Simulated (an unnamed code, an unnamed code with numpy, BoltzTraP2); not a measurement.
# Carriers in RaF2, part 2 of 2

Wanted: the gap, valleys, effective masses and constant-relaxation-time transport of RaF2.

unnamed code; DFT PBE, scalar-relativistic, plane waves, norm-conserving pseudopotentials.

So far, gap (eV): step 7 (effective masses) 6.06.

The database entry behind the starting cell is an old determination (1936), so it need not match the best structure at ambient conditions.

**8. Transport from the interpolated bands (continued)**

The density of states has structure finer than the step of the table below, so its rows give means over 0.25 eV, whole bins alone (the curve runs from -1.5 to 7.54 eV). Peaks (eV: height): -1.020: 9.91, -0.900: 9.16, -0.340: 11.8, -0.100: 20.7.

The density of states by energy, zero at the valence-band maximum; means over each step:

energy (eV), density of states (states/eV/cell) and a bar:
```
    -1.25        5.0 ############
    -1.00        8.1 ####################
    -0.75        7.5 ###################
    -0.50        7.5 ###################
    -0.25       11.9 ##############################
     0.00        7.1 ##################
     0.25        0.0 
     0.50        0.0 
     0.75        0.0 
     1.00        0.0 
     1.25        0.0 
     1.50        0.0 
     1.75        0.0 
     2.00        0.0 
     2.25        0.0 
     2.50        0.0 
     2.75        0.0 
     3.00        0.0 
     3.25        0.0 
     3.50        0.0 
     3.75        0.0 
     4.00        0.0 
     4.25        0.0 
     4.50        0.0 
     4.75        0.0 
     5.00        0.0 
     5.25        0.0 
     5.50        0.0 
     5.75        0.0 
     6.00        0.0 
     6.25        0.1 
     6.50        0.1 
     6.75        0.1 
     7.00        0.2 
     7.25        0.5 #
```

Settings: bands on 12×12×12 points, 491 star functions (5 a point), sums on 77×77×77; no shift of the gap.

The thermal density-of-states mass of electrons, 0.41 mₑ, agrees with 0.42 mₑ from the curvature and the valley count.

**9. The same bands in BoltzTraP2**

A public code on the same bands checks the own sums.

This step: DFT PBE, scalar-relativistic, plane waves, norm-conserving pseudopotentials; rigid bands, constant relaxation time (BoltzTraP2 26.3.1).

Run with:

```console
> btp2 -vv -n 4 interpolate -m 10 -e -0.18 -E 0.18 boltztrap.boltztrap
> btp2 -vv -n 4 integrate interpolation.bt2 200:401:100
```

Wall time 4 s (4 threads of Arm Neoverse V2, shared host); peak memory 0.77 GiB; 4.5 s of CPU time.

Resolved: 1.6 or more steps of the interpolation mesh to the thermal or Fermi wavevector, and some 400 points in the thermal shell; interpolated between the rows of .condtens and .halltens to the stated doping; x, y and z agree. Transport, by row:

| T (K) | doping (cm^-3, + holes) | mu - E_VBM (eV) | S x (uV/K) | sigma/tau x (1/(Ω m s)) | kappa_e/tau x (W/(m K s)) | R_H xyz, B along z (cm³/C) | resolved by the mesh |
| --- | --- | --- | --- | --- | --- | --- | --- |
| 200 | -1.00e21 | 6.839 | -22.2 | 5.51e19 | 2.40e14 | -0.00603 | no |
| 200 | -3.00e20 | 6.427 | -6.2 | 1.70e19 | 9.70e13 | -0.0223 | no |
| 200 | -1.00e20 | 6.237 | -33.7 | 6.02e18 | 3.25e13 | -0.0666 | no |
| 200 | -3.00e19 | 6.138 | -85.1 | 2.04e18 | 8.71e12 | -0.201 | no |
| 200 | -1.00e19 | 6.091 | -149.6 | 6.70e17 | 2.79e12 | -0.619 | no |
| 200 | -1.00e18 | 6.037 | -329.9 | 6.79e16 | 2.58e11 | -6.16 | no |
| 200 | 1.00e18 | 0.1262 | 845.6 | 6.82e15 | 2.06e10 | 5.39 | yes |
| 200 | 1.00e19 | 0.0865 | 647.3 | 6.82e16 | 2.07e11 | 0.539 | yes |
| 200 | 3.00e19 | 0.0675 | 552.7 | 2.04e17 | 6.21e11 | 0.18 | yes |
| 200 | 1.00e20 | 0.0465 | 449.2 | 6.81e17 | 2.07e12 | 0.0539 | yes |
| 200 | 3.00e20 | 0.0268 | 355.3 | 2.04e18 | 6.20e12 | 0.0179 | yes |
| 200 | 1.00e21 | 0.0036 | 253.9 | 6.75e18 | 2.06e13 | 0.00534 | yes |
| 300 | -1.00e21 | 6.837 | -21 | 5.32e19 | 3.81e14 | -0.00624 | yes |
| 300 | -3.00e20 | 6.426 | -26.6 | 1.80e19 | 1.38e14 | -0.0212 | no |
| 300 | -1.00e20 | 6.236 | -56.6 | 6.26e18 | 4.56e13 | -0.0638 | no |
| 300 | -3.00e19 | 6.133 | -118.7 | 2.01e18 | 1.23e13 | -0.204 | no |
| 300 | -1.00e19 | 6.081 | -195.3 | 6.70e17 | 3.94e12 | -0.616 | no |
| 300 | -1.00e18 | 6.01 | -383.3 | 6.73e16 | 3.80e11 | -6.16 | no |
| 300 | 1.00e18 | 0.2067 | 884.6 | 6.11e15 | 2.24e10 | 5.31 | yes |
| 300 | 1.00e19 | 0.1471 | 686.2 | 6.11e16 | 2.24e11 | 0.531 | yes |
| 300 | 3.00e19 | 0.1187 | 591.6 | 1.83e17 | 6.72e11 | 0.177 | yes |
| 300 | 1.00e20 | 0.0873 | 487.9 | 6.10e17 | 2.24e12 | 0.053 | yes |
| 300 | 3.00e20 | 0.0584 | 393.5 | 1.82e18 | 6.70e12 | 0.0176 | yes |
| 300 | 1.00e21 | 0.0253 | 290.5 | 6.01e18 | 2.22e13 | 0.00527 | yes |
| 400 | -1.00e21 | 6.835 | -20.7 | 5.29e19 | 5.14e14 | -0.00627 | yes |
| 400 | -3.00e20 | 6.425 | -38 | 1.82e19 | 1.76e14 | -0.0208 | yes |
| 400 | -1.00e20 | 6.234 | -75.4 | 6.33e18 | 5.79e13 | -0.063 | no |
| 400 | -3.00e19 | 6.126 | -145.8 | 1.99e18 | 1.58e13 | -0.205 | no |
| 400 | -1.00e19 | 6.067 | -228.5 | 6.67e17 | 5.05e12 | -0.615 | no |
| 400 | -1.00e18 | 5.978 | -420.4 | 6.69e16 | 4.93e11 | -6.16 | no |
| 400 | 1.00e18 | 0.2915 | 907.6 | 5.39e15 | 2.12e10 | 5.2 | yes |
| 400 | 1.00e19 | 0.2122 | 709.3 | 5.39e16 | 2.14e11 | 0.52 | yes |
| 400 | 3.00e19 | 0.1742 | 614.7 | 1.62e17 | 6.44e11 | 0.173 | yes |
| 400 | 1.00e20 | 0.1326 | 510.9 | 5.38e17 | 2.15e12 | 0.0519 | yes |
| 400 | 3.00e20 | 0.0942 | 416.3 | 1.61e18 | 6.43e12 | 0.0173 | yes |
| 400 | 1.00e21 | 0.0511 | 312.8 | 5.29e18 | 2.13e13 | 0.00515 | yes |

Where its mesh resolves the carriers it lies within 8 µV/K of the own sums, in the mean over directions.

**10. Outcome**

- gap: 6.056 eV, indirect
- valence-band maximum: Γ–K at 0.65
- conduction-band minimum: Γ
- electron masses (mₑ): 0.417, 0.417, 0.417
- hole masses (mₑ): 2.49, 3.08, 7.71
- hole valleys: 12
- Seebeck coefficient at 300 K, n-type 1e19 cm⁻³ (x, y, z): -193, -193, -193 µV/K
- Seebeck coefficient at 300 K, p-type 1e19 cm⁻³ (x, y, z): 687, 687, 687 µV/K

In words: RaF2 has an indirect gap of 6.06 eV at this level, from Γ–K at 0.65 to Γ, with conductivity masses of 0.42 mₑ (from the curvature) for electrons and 3.5 mₑ for holes. The conduction valley is nearly isotropic. At 1e20 cm⁻³ and 300 K the power factor over τ is larger for holes, by a factor of 6.7; equal relaxation times are assumed, which favours heavy bands. BoltzTraP2 and the finer own interpolation differ by 1 µV/K in the median over 21 shared points, 7 at most. Between 1e17 and 1e18 cm⁻³ the Seebeck coefficient of holes falls by 198 µV/K, the (k/e) ln 10 = 198 µV/K a decade of a non-degenerate gas. At 300 K and 1e18 cm⁻³ the holes give a Lorenz number of 1.22e-8 V²/K², against 1.86e-8 for one parabolic band: bands that are flat along one direction or narrow against kT pull it down (1.49e-8 in two dimensions). Holes this heavy tend to trap themselves as small polarons, for which band transport fails. Holes in wide-gap halides tend to trap themselves and hop, and such crystals are hard to dope, so the p-type rows are formal. Semilocal functionals usually give gaps that are too small, and light masses that are too light along with them. Spin–orbit coupling is left out, which can shift and split bands of the heavier elements. The cell is held at the given size, where this functional leaves a pressure of 1.8 GPa; gaps, masses and elastic constants belong to that cell.

[Launcher and loader lines and one remark on files are left out of these logs.]

[Logs are printed without paths, hosts, clocks, repeated set-up lines and the standing remarks that a program may print on its own settings, such as how far it seeks lower states.]

[Hosts, paths, dates, database ids (printed as entryN), source tags and the programs' standing remarks are cut or masked in the printed files.]
